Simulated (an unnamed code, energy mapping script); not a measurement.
# MnO in the rock-salt structure: exchange couplings from total energies

Wanted: the magnetic order of MnO in the rock-salt structure, its couplings and an estimate of its ordering temperature, by r²SCAN.

Program: the unnamed code. Level of theory: r²SCAN; plane waves, collinear spin, no spin–orbit coupling. Results are calculated unless marked as measured.

The experiments to compare with:

For MnO, rocksalt, paramagnetic (bulk crystal, 300 K), “Magnetic-order induced phonon splitting in MnO from far-infrared spectroscopy” (2007, arxiv:0707.0820) quotes earlier work: lattice constant a (cubic lattice constant) 0.44457 ± 2e-05 nm.

“Magnetic structure determination from the magnetic pair distribution function (mPDF): ground state of MnO” (2014, arxiv:1410.6377) quotes from earlier work for MnO, rock salt (powder): ordering temperature (Neel temperature) 118 K [literature value from earlier neutron diffraction studies, not measured on this sample].

In doubt: warnings of the run leave room for a lower electronic state (steps 2, 4), so energies may not be the lowest and differences between runs may mislead.

## (1) Starting point

It takes space group Fm-3m (No. 225, cubic). The conventional cell has a = 4.539 Å, b = 4.539 Å, c = 4.539 Å, α = 90.00°, β = 90.00°, γ = 90.00°. Mn has 6 O at 2.27 Å nearest. O has 6 Mn at 2.27 Å nearest. rocksalt prototype, lattice guessed from radii. Farther neighbours and most contacts between anions are not listed.

As a file:

```cif
data_structure
_symmetry_space_group_name_H-M 'P 1'
_symmetry_Int_Tables_number 1
_cell_length_a 3.2095
_cell_length_b 3.2095
_cell_length_c 3.2095
_cell_angle_alpha 60.000
_cell_angle_beta 60.000
_cell_angle_gamma 60.000
_cell_volume 23.38
loop_
_atom_site_label
_atom_site_type_symbol
_atom_site_fract_x
_atom_site_fract_y
_atom_site_fract_z
_atom_site_occupancy
Mn1 Mn 0.00000 0.00000 0.00000 1
O2 O 0.50000 0.50000 0.50000 1
```

This cell was built for the study (rocksalt prototype, lattice guessed from radii), not taken from an experiment; the compound need not form in this structure.

The cell was relaxed beforehand in the unnamed code under PBE with U = 4 eV on Mn d, ortho-atomic projectors, from parallel moments.

The meta-GGA has less self-interaction than a GGA and tends to give larger moments than a GGA does.

## (2) Run 1 (parallel; cell A, 4 atoms)

The parallel order is the zero of energy for this cell and mesh.

File input.yaml:

```yaml
crystal:
  lattice:
    - [0.0, -2.269462111, -2.269462111]
    - [0.0, 2.269462111, -2.269462111]
    - [4.538924222, 0.0, 0.0]
  atoms:
    - { symbol: Mn, position: [0.5, 0.5, 0.5], spin: 4.5 }
    - { symbol: Mn, position: [0.0, 0.0, 0.0], spin: 4.5 }
    - { symbol: O, position: [0.5, 0.5, 0.0] }
    - { symbol: O, position: [0.0, 0.0, 0.5] }
magnetization:
  spin_polarized: true
kpoints:
  mp_grid: { grid: [11, 11, 8] }
hamiltonian:
  xc: r2scan
scf:
  occupations: { method: fermi_dirac, width: 0.05 }
output:
  eigenvalues: true
```

On the command line:

```
dft run input.yaml --threads 4 --pin off --max-ram 8192MiB --backend cpu --events-out ev --progress --plain --runs-dir out
```

Numbers of over 12 decimals in the logs are rounded to 6 here.

Output:

```text
Engine: dft, aarch64-unknown-linux-gnu
Pseudopotentials: kind: paw
Pseudopotential: Mn, paw, valence charge 15, recommended cutoff 500 eV (meta_gga), Mn.paw
Pseudopotential: O, paw, valence charge 6, recommended cutoff 500 eV (meta_gga), O.paw
Functional definition: r2SCAN
  parameter k0 = 0.174
  parameter k1 = 0.065
  parameter a1 = 4.9479
  exchange = r2scan_x(k0 = k0, k1 = k1, a1 = a1)
  correlation = r2scan_c
Crystal: 4 atoms, lattice volume = 46.755 Å³
Basis set: ecut = 500 eV, 1197 PW (Γ), exchange–correlation on 96×96×144 points (64 copies of the dense FFT grid, shifted against one another)
Bands: 31, of which v1, the nominal top of the filled ones, is band 21 counted from 1 (20 counted from 0)
Symmetry: 32 space group operations
Space group: Fm-3m (ITA 225), of the structure as read, at distance tolerance 3.6e-5 Å
Magnetic group: BNS 225.116 (UNI 1618), of the structure as read, at distance tolerance 3.6e-5 Å
k-points: 105 of 968
Non-local potential: Mn, projectors of the file, l = 0: 3, l = 1: 2, l = 2: 3, l = 3: 1
Non-local potential: O, projectors of the file, l = 0: 2, l = 1: 2, l = 2: 1
PAW form: soft (Blöchl's): semilocal exchange-correlation on the pseudo side does not see the compensation charge
PAW frozen core: Mn, regenerated for the run's functional (the file was generated under x = pbe(κ = 0.804, μ = 0.219515), c = pbe(β = 0.066725))
PAW frozen core: O, regenerated for the run's functional (the file was generated under x = pbe(κ = 0.804, μ = 0.219515), c = pbe(β = 0.066725))
PAW one-centre angular grid: Mn, 590 points (default); XC on 160 Gauss nodes
PAW one-centre angular grid: O, 302 points (default); XC on 160 Gauss nodes
Initial density: superposition of atomic densities (chi_scale 0.1, normalization cell, long waves kept (reshape's long-wave potential 0.00 eV rms))
Starting moments: Σ|m| = 9 μB on 2 of 4 sites
Initial wavefunctions: pseudopotential atomic-orbital guess
Functional: x = r2scan, c = r2scan; τ floored in thin density (d = 2e-4 eV/Å³)
SCF iter   1: F=—  HF=-8947.908887 eV  |F-HF|=—  |Δ(HF+E_count)|=         —  Δρ=1.26e-1 (↑1.26e-1 ↓5.89e-2)  dr2=9.73e0  dr2_τ=2.85e-2  dr2_m=1.30e0  M=9.835 μB ∫|m|=9.835 μB  β_m=1.00  ethr=3.10e-3  ⟨swp⟩=4.6  Hψ=22048  notcnv=0
Mixer restart at iter 1: flushing history
preconditioner: auto → Kerker (q_TF=auto, 2.680 Å⁻¹)  [metal: Δε(μ)=0.008 eV  Ē_g=11.329 eV  σ=0.050 eV  W_gap=0.04  n_scr=14 (ndim 8)  ℏωp=27.7 eV  f_vac=0.000  D(μ)=1.16/eV (n_scr^D=6)]
spin=Collinear: Kerker preconditioning applied to the charge; magnetization (m = ρ↑ − ρ↓) channel mixes plain (no charge-response kernel on spin).
SCF iter   2: F=—  HF=-8946.732590 eV  |F-HF|=—  |Δ(HF+E_count)|=    1.18e0  Δρ=4.42e-2 (↑4.08e-2 ↓4.42e-2)  dr2=2.84e0  dr2_τ=5.38e-2  dr2_m=1.59e-2  M=9.988 μB ∫|m|=9.988 μB  β_m=1.00  ethr=3.10e-3  ⟨swp⟩=2.7  Hψ=14247  notcnv=0  defer=525  κ⁻¹=1.0e0(r=1)
SCF iter   3: F=—  HF=-8946.945409 eV  |F-HF|=—  |Δ(HF+E_count)|=   2.13e-1  Δρ=2.15e-2 (↑1.49e-2 ↓2.15e-2)  dr2=5.84e-1  dr2_τ=7.65e-3  dr2_m=1.28e-2  M=10.000 μB ∫|m|=10.000 μB  β_m=1.00  ethr=3.10e-3  ⟨swp⟩=2.9  Hψ=11971  notcnv=0  defer=524  κ⁻¹=6.9e-2(r=2)
SCF iter   4: F=—  HF=-8947.109706 eV  |F-HF|=—  |Δ(HF+E_count)|=   1.64e-1  Δρ=1.00e-2 (↑9.62e-3 ↓1.00e-2)  dr2=1.42e-1  dr2_τ=1.97e-3  dr2_m=1.31e-3  M=10.000 μB ∫|m|=10.000 μB  β_m=1.00  ethr=1.39e-3  ⟨swp⟩=2.6  Hψ=12828  notcnv=0  defer=522  κ⁻¹=5.1e-3(r=3)
SCF iter   5: F=—  HF=-8947.127185 eV  |F-HF|=—  |Δ(HF+E_count)|=         —  Δρ=4.67e-3 (↑4.57e-3 ↓4.67e-3)  dr2=2.46e-2  dr2_τ=5.14e-4  dr2_m=1.82e-4  M=10.000 μB ∫|m|=10.000 μB  β_m=1.00  ethr=3.39e-4  ⟨swp⟩=2.5  Hψ=12392  notcnv=0  defer=521
Mixer restart at iter 5: flushing history
SCF iter   6: F=—  HF=-8947.135876 eV  |F-HF|=—  |Δ(HF+E_count)|=   8.69e-3  Δρ=3.72e-3 (↑3.64e-3 ↓3.72e-3)  dr2=1.60e-2  dr2_τ=2.91e-4  dr2_m=3.54e-6  M=10.000 μB ∫|m|=10.000 μB  β_m=1.00  ethr=5.86e-5  ⟨swp⟩=1.6  Hψ=7680  notcnv=0  defer=521  κ⁻¹=1.0e0(r=1)
SCF iter   7: F=—  HF=-8947.150804 eV  |F-HF|=—  |Δ(HF+E_count)|=   1.49e-2  Δρ=1.01e-3 (↑1.01e-3 ↓7.68e-4)  dr2=7.95e-4  dr2_τ=2.65e-5  dr2_m=3.93e-5  M=10.000 μB ∫|m|=10.000 μB  β_m=1.00  ethr=3.80e-5  ⟨swp⟩=2.0  Hψ=12440  notcnv=0  defer=521  κ⁻¹=1.3e-2(r=2)
SCF iter   8: F=—  HF=-8947.151301 eV  |F-HF|=—  |Δ(HF+E_count)|=   4.97e-4  Δρ=5.59e-4 (↑5.59e-4 ↓5.06e-4)  dr2=2.34e-4  dr2_τ=1.06e-5  dr2_m=3.14e-6  M=10.000 μB ∫|m|=10.000 μB  β_m=1.00  ethr=1.89e-6  ⟨swp⟩=1.8  Hψ=8122  notcnv=0  defer=521  κ⁻¹=6.1e-3(r=3)
SCF iter   9: F=—  HF=-8947.151785 eV  |F-HF|=—  |Δ(HF+E_count)|=   4.83e-4  Δρ=2.83e-4 (↑2.74e-4 ↓2.83e-4)  dr2=4.54e-5  dr2_τ=2.23e-6  dr2_m=5.03e-6  M=10.000 μB ∫|m|=10.000 μB  β_m=1.00  ethr=5.57e-7  ⟨swp⟩=2.0  Hψ=11078  notcnv=0  defer=521  κ⁻¹=5.6e-4(r=4)
SCF iter  10: F=—  HF=-8947.151912 eV  |F-HF|=—  |Δ(HF+E_count)|=   1.28e-4  Δρ=1.72e-4 (↑1.53e-4 ↓1.72e-4)  dr2=2.33e-5  dr2_τ=6.03e-7  dr2_m=2.91e-7  M=10.000 μB ∫|m|=10.000 μB  β_m=1.00  ethr=1.08e-7  ⟨swp⟩=2.0  Hψ=10752  notcnv=0  defer=521  κ⁻¹=8.5e-5(r=5)
SCF iter  11: F=—  HF=-8947.151938 eV  |F-HF|=—  |Δ(HF+E_count)|=   2.54e-5  Δρ=5.58e-5 (↑5.58e-5 ↓4.54e-5)  dr2=3.09e-6  dr2_τ=5.32e-8  dr2_m=2.25e-7  M=10.000 μB ∫|m|=10.000 μB  β_m=1.00  ethr=5.54e-8  ⟨swp⟩=2.0  Hψ=10621  notcnv=0  defer=521  κ⁻¹=1.9e-5(r=6)
SCF iter  12: F=—  HF=-8947.151938 eV  |F-HF|=—  |Δ(HF+E_count)|=   4.08e-7  Δρ=1.46e-5 (↑1.16e-5 ↓1.46e-5)  dr2=1.83e-7  dr2_τ=5.14e-9  dr2_m=2.85e-9  M=10.000 μB ∫|m|=10.000 μB  β_m=1.00  ethr=7.35e-9  ⟨swp⟩=2.0  Hψ=9175  notcnv=0  defer=521  κ⁻¹=1.5e-5(r=7)
SCF iter  13: F=—  HF=-8947.151938 eV  |F-HF|=—  |Δ(HF+E_count)|=   2.88e-7  Δρ=1.09e-5 (↑1.09e-5 ↓1.03e-5)  dr2=8.12e-8  dr2_τ=3.17e-9  dr2_m=1.47e-10  M=10.000 μB ∫|m|=10.000 μB  β_m=1.00  ethr=4.37e-10  ⟨swp⟩=2.5  Hψ=9526  notcnv=0  defer=521  κ⁻¹=1.3e-6(r=8)
SCF iter  14: F=—  HF=-8947.151939 eV  |F-HF|=—  |Δ(HF+E_count)|=   3.42e-7  Δρ=5.97e-6 (↑5.51e-6 ↓5.97e-6)  dr2=2.46e-8  dr2_τ=9.73e-10  dr2_m=5.28e-10  M=10.000 μB ∫|m|=10.000 μB  β_m=1.00  ethr=1.93e-10  ⟨swp⟩=2.0  Hψ=10666  notcnv=0  defer=521  κ⁻¹=1.8e-7(r=8)
SCF iter  15: F=-8947.151939 eV  HF=-8947.151939 eV  |F-HF|=7.61e-9  |Δ(HF+E_count)|=   7.89e-8  Δρ=4.29e-6 (↑3.17e-6 ↓4.29e-6)  dr2=1.75e-8  dr2_τ=3.94e-10  dr2_m=2.32e-10  M=10.000 μB ∫|m|=10.000 μB  ethr=5.86e-11  ⟨swp⟩=5.7  Hψ=23212  notcnv=0
SCF 1 converged in 15 iterations: F = -8947.151939 eV  dr2 = 1.75e-8
  greatest PAW one-centre occupation: 1.006 electrons in one spin orbital (limit 2), on the Mn atom at site 1 (counted from 0), in its partial waves of l = 1
the search or the solves at the SCF's close seem to have found levels that the self-consistency loop had missed (the run counts 1). By its estimate they hold under 1e-12 electrons; where the run keeps them, the occupations were computed again with them
WARN: an SCF from antiferromagnetic starting moments (-4.61, 4.61, 0.00, 0.00 Bohr magnetons, atom by atom) was not made, by what the run has read of turns of its moments that order reads lower: the deck asks for what bars it, or types moments that do (magnetization.spin_polarized, in the input reference, names some of the keys), or the run goes by scf.lower_state_search: light, the default, which as a rule tries one only behind a close that has lost an order of both signs, or on which an open d or half-filled 4f shell of a PAW file has lost a moment that was set nearer to Hund's than to what is left; [rest of the remark cut]
this state was not tested for a lower state beside it, because the mixer in use, unlike msr1, does not test its closes by its own steps (another_mixer; see scf.mixing.algorithm and scf.lower_state_search)
SCF converged after 15 iterations
Magnetization: 10.0000 μB (26.0000 up, 16.0000 down)
Absolute magnetization: 10.0000 μB (∫|ρ↑−ρ↓|, with the PAW one-centre terms)
Spin contamination: 0.0098 ħ² per cell (⟨S²⟩ above its minimum at these occupations)
Per-site moments (μB) at R_I (Å): [(4.313133, 0.936153), (4.313133, 0.936153), (0.237581, 0.936153), (0.237581, 0.936153)]
Free energy (F): -8947.151939 eV
Harris-Foulkes:  -8947.151939 eV  (|F-HF|=7.61e-9)
Internal energy: -8947.151282 eV  (E = F + TS)
E sigma→0 (E₀):  -8947.151610 eV
Entropy (-TS):   -0.000657 eV (-0.164 meV/atom)
Fermi energy:    12.039960 eV
--- Per-component energies (eV) ---
  E_band       = -580.177637
  E_kinetic    = 946.752397
  E_local      = -4616.801734  (includes V_loc(G=0)·N_el)
  E_nonlocal   = 611.185372
  E_hartree    = 1850.660691
  E_xc         = -359.347717
  E_vxc        = -523.871249  (∫ρ·V_xc dr)
  E_paw        = -2960.339617  (= ΣΔE_a)
  E_vpaw       = -733.895465  (= ΣTr[D̂ρ^β])
  E_aug_tail   = 0.002101  (compensation charges beyond the density's cutoff)
  E_vtau       = 35.128545  (kinetic-family band-sum trace: ∫τ·v_τ [+ j·A + Jᵃ·Aᵃ] dr)
  E_ewald      = -4418.632808
  E_core_change = -0.629968  (= ΣΔE_core)
  E_smearing   = -0.000657  (= −TS)
  E_closure    = -0.000000  (closes the sum)
  Σ components = -8947.151939   (vs F -8947.151939, Δ=0.00e0)
--- Band table (eV; the first three rows and the last of 210) ---
  k-point 0 ↑: bands = [... 17 lower, 8.5546, 8.5546, 8.5546, 9.0071, 9.0072, 9.3616, 9.5276, 9.5276, ... 6 higher]
  k-point 1 ↑: bands = [... 17 lower, 8.5227, 8.9015, 8.9015, 9.0204, 9.3478, 9.5112, 9.5622, 9.5622, ... 6 higher]
  k-point 2 ↑: bands = [... 17 lower, 8.4321, 9.0581, 9.2385, 9.2385, 9.3087, 9.6364, 9.6364, 9.8567, ... 6 higher]
  k-point 104 ↓: bands = [... 17 lower, 14.5544, 14.5652, 14.5652, 15.4401, 15.4401, 15.7181, 15.7181, 16.2085, ... 6 higher]
```

The job ended after 13 s (4 threads of Arm Neoverse V2, shared host; peak memory 0.64 GiB).

The column dr2 measures how far the density is from self-consistency, as an energy; F and HF (Harris–Foulkes) agree once it is small.

Spin moment in the sphere by atom:

| atom | spin moment in the sphere (μB) |
| --- | --- |
| Mn1 | 4.31 |
| Mn2 | 4.31 |
| O3 | 0.24 |
| O4 | 0.24 |

The run ends ferromagnetic.

## (3) Order 2: compensated +−, cell A of 4 atoms

This order reverses 8 of the 12 neighbours at 3.21 Å, 0 of the 6 neighbours at 4.54 Å and 16 of the 24 neighbours at 5.56 Å, counted for an average magnetic atom.

Edit input.yaml of step 2 so:

```diff
@@ -7,3 +7,3 @@
     - { symbol: Mn, position: [0.5, 0.5, 0.5], spin: 4.5 }
-    - { symbol: Mn, position: [0.0, 0.0, 0.0], spin: 4.5 }
+    - { symbol: Mn, position: [0.0, 0.0, 0.0], spin: -4.5 }
     - { symbol: O, position: [0.5, 0.5, 0.0] }
```

Output:

```text
[...]
Crystal: 4 atoms, lattice volume = 46.755 Å³
Basis set: ecut = 500 eV, 1197 PW (Γ), exchange–correlation on 96×96×144 points (64 copies of the dense FFT grid, shifted against one another)
Bands: 31, of which v1, the nominal top of the filled ones, is band 21 counted from 1 (20 counted from 0)
Symmetry: 16 space group operations
[...]
k-points: 105 of 968
[...]
Starting moments: Σ|m| = 9 μB on 2 of 4 sites
Starting magnetic order: antiferromagnet; a translation exchanges its spin sublattices: spin-degenerate at every k-point
[...]
SCF iter   1: F=—  HF=-8948.044511 eV  |F-HF|=—  |Δ(HF+E_count)|=         —  Δρ=9.67e-2 (↑9.67e-2 ↓9.67e-2)  dr2=9.54e0  dr2_τ=1.89e-2  dr2_m=1.20e0  M=0.000 μB ∫|m|=9.461 μB  β_m=0.30  ethr=3.10e-3  ⟨swp⟩=4.1  Hψ=11385  notcnv=0  defer=14
[...]
SCF iter  12: F=-8947.229873 eV  HF=-8947.229873 eV  |F-HF|=4.69e-9  |Δ(HF+E_count)|=   2.80e-8  Δρ=4.96e-6 (↑4.96e-6 ↓4.96e-6)  dr2=1.70e-8  dr2_τ=9.85e-10  dr2_m=6.20e-9  M=0.000 μB ∫|m|=9.637 μB  ethr=8.81e-11  ⟨swp⟩=6.9  Hψ=12614  notcnv=0
SCF 1 converged in 12 iterations: F = -8947.229873 eV  dr2 = 1.70e-8
[...]
SCF converged after 12 iterations
Magnetization: 0.0000 μB (21.0000 up, 21.0000 down)
Absolute magnetization: 9.6368 μB (∫|ρ↑−ρ↓|, with the PAW one-centre terms)
[...]
Per-site moments (μB) at R_I (Å): [(4.297489, 0.936153), (-4.297489, 0.936153), (-0.082580, 0.936153), (0.082580, 0.936153)]
Free energy (F): -8947.229873 eV
[...]
Internal energy: -8947.229818 eV  (E = F + TS)
E sigma→0 (E₀):  -8947.229845 eV
Entropy (-TS):   -0.000055 eV (-0.014 meV/atom)
Fermi energy:    12.236621 eV
[...]
--- Band table (eV; the first three rows and the last of 210) ---
  k-point 0 ↑: bands = [... 17 lower, 8.9202, 8.9202, 9.1041, 9.2229, 12.3926, 13.2321, 14.8431, 14.8431, ... 6 higher]
  k-point 1 ↑: bands = [... 17 lower, 9.1050, 9.1786, 9.1786, 9.5967, 12.7764, 13.2213, 14.8768, 14.8768, ... 6 higher]
  k-point 2 ↑: bands = [... 17 lower, 9.1071, 9.4597, 9.4597, 9.8936, 13.1949, 13.6506, 14.9278, 14.9587, ... 6 higher]
  k-point 104 ↓: bands = [... 17 lower, 9.3603, 9.4618, 9.5646, 10.8217, 14.4051, 14.4294, 15.3228, 15.6286, ... 6 higher]
```

Run time: 6.4 s. Hardware: 4 threads; peak memory 0.63 GiB; 24 s of CPU time.

Spin moment in the sphere by atom:

```
atom  spin moment in the sphere (μB)
 Mn1                            4.30
 Mn2                           -4.30
  O3                           -0.08
  O4                            0.08
```

The run ends antiferromagnetic, 39.12 meV a magnetic atom below the parallel order of its cell.

## (4) Parallel start in cell B (4 atoms)

The parallel order again, as the reference for this cell.

This run holds the same structure in another cell (c 4.539 → 5.559 Å, α 90.0 → 73.2°, β 90.0 → 73.2°, γ 90.0 → 60.0°).

input.yaml, the sections that differ from step 3:

```yaml
crystal:
  lattice:
    - [0.0, -2.269462111, -2.269462111]
    - [-2.269462111, 0.0, -2.269462111]
    - [2.269462111, 2.269462111, -4.538924222]
  atoms:
    - { symbol: Mn, position: [0.5, 0.5, 0.5], spin: 4.5 }
    - { symbol: Mn, position: [0.0, 0.0, 0.0], spin: 4.5 }
    - { symbol: O, position: [0.75, 0.75, 0.75] }
    - { symbol: O, position: [0.25, 0.25, 0.25] }
kpoints:
  mp_grid: { grid: [13, 13, 13] }
# magnetization, hamiltonian, scf, output: as in step 3
```

Output:

```text
[...]
Crystal: 4 atoms, lattice volume = 46.755 Å³
Basis set: ecut = 500 eV, 1189 PW (Γ), exchange–correlation on 96×96×180 points (64 copies of the dense FFT grid, shifted against one another)
Bands: 31, of which v1, the nominal top of the filled ones, is band 21 counted from 1 (20 counted from 0)
Symmetry: 24 space group operations
[...]
k-points: 231 of 2197
[...]
k-point 0 ↑: bands = [... 17 lower, 8.5545, 8.5545, 9.0071, 9.0071, 9.3028, 9.3028, 9.7973, 11.7132, ... 6 higher]
  k-point 1 ↑: bands = [... 17 lower, 8.6014, 8.7155, 9.1727, 9.1727, 9.2919, 9.2919, 9.7771, 11.8322, ... 6 higher]
  k-point 2 ↑: bands = [... 17 lower, 8.6366, 8.8290, 9.2600, 9.2600, 9.4750, 9.4750, 9.7197, 11.7763, ... 6 higher]
  k-point 230 ↓: bands = [... 17 lower, 14.2459, 15.1198, 15.2337, 15.4869, 15.5471, 15.6998, 15.7293, 16.3456, ... 6 higher]
[key lines of the parts left out:]
SCF converged after 15 iterations
Magnetization: 10.0000 μB (26.0000 up, 16.0000 down)
Free energy (F): -8947.151912 eV
Fermi energy:    12.033795 eV
```

The job ended after 25 s (4 threads; peak memory 0.92 GiB).

The run ends ferromagnetic. For each magnetic atom its energy differs from the parallel run of the first cell by 0.02 meV, an error that one common reference would have brought in.

## (5) Run 4 (compensated +−; cell B, 4 atoms)

This order reverses 6 of the 12 neighbours at 3.21 Å, 6 of the 6 neighbours at 4.54 Å and 12 of the 24 neighbours at 5.56 Å, counted for an average magnetic atom.

Edit input.yaml of step 4 so:

```diff
@@ -7,3 +7,3 @@
     - { symbol: Mn, position: [0.5, 0.5, 0.5], spin: 4.5 }
-    - { symbol: Mn, position: [0.0, 0.0, 0.0], spin: 4.5 }
+    - { symbol: Mn, position: [0.0, 0.0, 0.0], spin: -4.5 }
     - { symbol: O, position: [0.75, 0.75, 0.75] }
```

Output:

```text
[...]
Crystal: 4 atoms, lattice volume = 46.755 Å³
Basis set: ecut = 500 eV, 1189 PW (Γ), exchange–correlation on 96×96×180 points (64 copies of the dense FFT grid, shifted against one another)
Bands: 31, of which v1, the nominal top of the filled ones, is band 21 counted from 1 (20 counted from 0)
Symmetry: 12 space group operations
[...]
k-points: 231 of 2197
[...]
k-point 0 ↑: bands = [... 17 lower, 8.9262, 9.1836, 10.4725, 10.4725, 12.4766, 14.5950, 14.6529, 14.6529, ... 6 higher]
  k-point 1 ↑: bands = [... 17 lower, 8.9296, 9.2197, 10.5099, 10.5099, 12.5837, 14.5704, 14.6497, 14.6497, ... 6 higher]
  k-point 2 ↑: bands = [... 17 lower, 8.9361, 9.2654, 10.6071, 10.6071, 12.8728, 14.5060, 14.6409, 14.6409, ... 6 higher]
  k-point 230 ↓: bands = [... 17 lower, 9.4704, 9.5299, 10.6508, 10.7831, 14.7636, 14.7824, 15.1213, 15.8322, ... 6 higher]
[key lines of the parts left out:]
SCF converged after 12 iterations
Magnetization: 0.0000 μB (21.0000 up, 21.0000 down)
Free energy (F): -8947.308114 eV
Fermi energy:    11.835067 eV
```

Run time: 19 s. Hardware: 4 threads; peak memory 0.94 GiB.

The run ends antiferromagnetic, 78.27 meV a magnetic atom below the parallel order of its cell.

(Continued in part 2 of 2.)

[Logs and program files are shortened in this print: banners, set-up blocks, solver, clock and traceback lines can be left out without a mark of their own.]

[Logs are printed without paths, hosts, clocks, repeated set-up lines and the standing remarks that a program may print on its own settings, such as how far it seeks lower states.]

[Hosts, paths, dates, database ids (printed as entryN), source tags and the programs' standing remarks are cut or masked in the printed files.]

[Where a cell is said to come from a database of computed structures, the database is the Materials Project.]
